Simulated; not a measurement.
Two G0W0 runs on Mg2Si (Fm-3m).

It takes space group Fm-3m (No. 225, cubic). The conventional cell has a = 6.350 Å, b = 6.350 Å, c = 6.350 Å, α = 90.00°, β = 90.00°, γ = 90.00°. Mg has 4 Si at 2.75 Å nearest. Si has 8 Mg at 2.75 Å nearest. Farther neighbours are not listed.

```
Mg Si
1.0
     0.00000    3.17500    3.17500
     3.17500    0.00000    3.17500
     3.17500    3.17500    0.00000
Mg Si
2 1
Direct
  0.25000 0.25000 0.25000
  0.75000 0.75000 0.75000
  0.00000 0.00000 0.00000
```

The cell and positions come from the Crystallography Open Database and are kept as given unless a step says otherwise.

The first (start PBE, 4×4×4 mesh, 191 empty bands, screening to 120 eV, hard PAW files; 1 × NVIDIA H100 80GB HBM3 (shared by 6 runs) with 3 threads of AMD EPYC 7R13 (Zen 3), shared host) gave, on its mesh: starting gap 0.17 eV, G0W0 gap 0.52 eV, RPA ε∞ (mean) 28.29, 16 s.

Question: The second changes start from PBE to LDA and files from hard PAW to PAW set soft_1. What does it give?

It gave: starting gap 0.12 eV, G0W0 gap 0.47 eV, RPA ε∞ (mean) 31.71, 12 s. The G0W0 gap moves by −0.05 eV, −0.06 eV from the start and +0.004 eV from the correction. Σc changes by −0.05 eV at the valence top and −0.06 eV at the conduction bottom, and Σx − Vxc between them by +0.01 eV.

Limits: not at the basis limit; mesh may overstate the screening; coarse k mesh.

[Paths, hosts, dates, memory and timing lines, banners, echoed tables and standing remarks are left out of the program output.]

[Logs are printed without paths, hosts, clocks, repeated set-up lines and the standing remarks that a program may print on its own settings, such as how far it seeks lower states.]

[Runs of the session that timed out or met a known fault of the program may be left out.]

[Cells called generated may have been cut or substituted from an entry of the Crystallography Open Database or the Materials Project.]

[Hosts, paths, dates, database ids (printed as entryN), source tags and the programs' standing remarks are cut or masked in the printed files.]
